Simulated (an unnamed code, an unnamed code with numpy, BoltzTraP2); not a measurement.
# H: Seebeck coefficient, 900 K against p-type doping, fitted and tested on a withheld row

System: H, 4 H in the cell, space group Cmce. Cell as run: a = 3.449, b = 3.449, c = 4.611 Å, angles 90.0, 90.0, 83.8°, 4 atoms. From the study “Band extrema and thermoelectric coefficients of H”.

Method: DFT PBEsol, scalar-relativistic, plane waves, PAW (unnamed code). Settings shared by all rows: cutoff 420 eV. Semilocal functionals usually give gaps that are too small, and light masses that are too light along with them.

Boltzmann transport in rigid bands with a constant relaxation time, without phonon drag. Mean of the diagonal.

The table, with one value held back:

| p-type doping (cm⁻³) | Seebeck coefficient, 900 K (μV/K) |
| --- | --- |
| 1.000e17 | 1118.6 |
| 1.000e18 | 920.2 |
| 3.000e18 | 825.5 |
| 1.000e19 | 721.8 |
| 3.000e19 | 627.1 |
| 1.000e20 | 523.3 |
| 3.000e20 | ? |
| 1.000e21 | 324.3 |

Fit the rows given and predict the Seebeck coefficient, 900 K at p-type doping = 3.000e20 cm⁻³.

**Law.** For a non-degenerate semiconductor the Seebeck coefficient moves by (k/e) ln 10 = 198 μV/K for each decade of carriers, a straight line in log10 n. Only rows with |S| over 200 μV/K (a picked bound, near the onset of degeneracy) and past any maximum of |S| are used. In symbols, S = c0 + c1 log10 n, with Seebeck coefficient, 900 K in μV/K.

**Fit.** Least squares on 7 rows: the means are 18.9934 for log10 n and 722.971 for the value; the sums about the means are Sxx = 10.5008 and Sxy = -2084.85. So c1 = Sxy/Sxx = -198.543 and c0 = 722.971 − c1 × 18.9934 = 4493.99.

```
p-type doping (cm⁻³)  log10 n  computed      fit  computed − fit
            1.000e17       17    1118.6  1118.76           -0.16
            1.000e18       18     920.2   920.22           -0.02
            3.000e18   18.477     825.5   825.51           -0.01
            1.000e19       19     721.8   721.67            0.13
            3.000e19   19.477     627.1   626.97            0.13
            1.000e20       20     523.3   523.13            0.17
            1.000e21       21     324.3   324.59           -0.29
```

The slope is -199 μV/K a decade, 100 % of the non-degenerate 198.

**Prediction.** At p-type doping = 3.000e20 cm⁻³, log10 n = 20.477, so the law predicts 428.42 μV/K. The computed value is 428.5 μV/K, 0.08 above the prediction (under 0.1 % of it). The row lies between fitted rows, so this is an interpolation. The miss is smaller than the rms residual of the fit, 0.16.

Wall times in the study that this comes from, which may hold more runs than are used here (unnamed code, PBEsol, H, 4 atoms, cutoff 420 eV), all on 2 threads of Arm Neoverse V1, shared host:

| run | k-mesh | dense mesh | runs | wall time |
| --- | --- | --- | --- | --- |
| SCF | 6×6×4 | – | 1 | 0.49 s |
| cell relaxation | 6×6×6 | – | 2 | 8.6 to 18 s each |
| SCF, dense-mesh levels and bands, from a saved state | 6×6×6 | 14×14×10 | 1 | 3.7 s |
| SCF and states at listed k-points, from a saved state | 6×6×6 | – | 3 | 0.9 to 1.6 s each |

[Launcher and loader lines and one remark on files are left out of these logs.]

[Logs are printed without paths, hosts, clocks, repeated set-up lines and the standing remarks that a program may print on its own settings, such as how far it seeks lower states.]

[Hosts, paths, dates, database ids (printed as entryN), source tags and the programs' standing remarks are cut or masked in the printed files.]
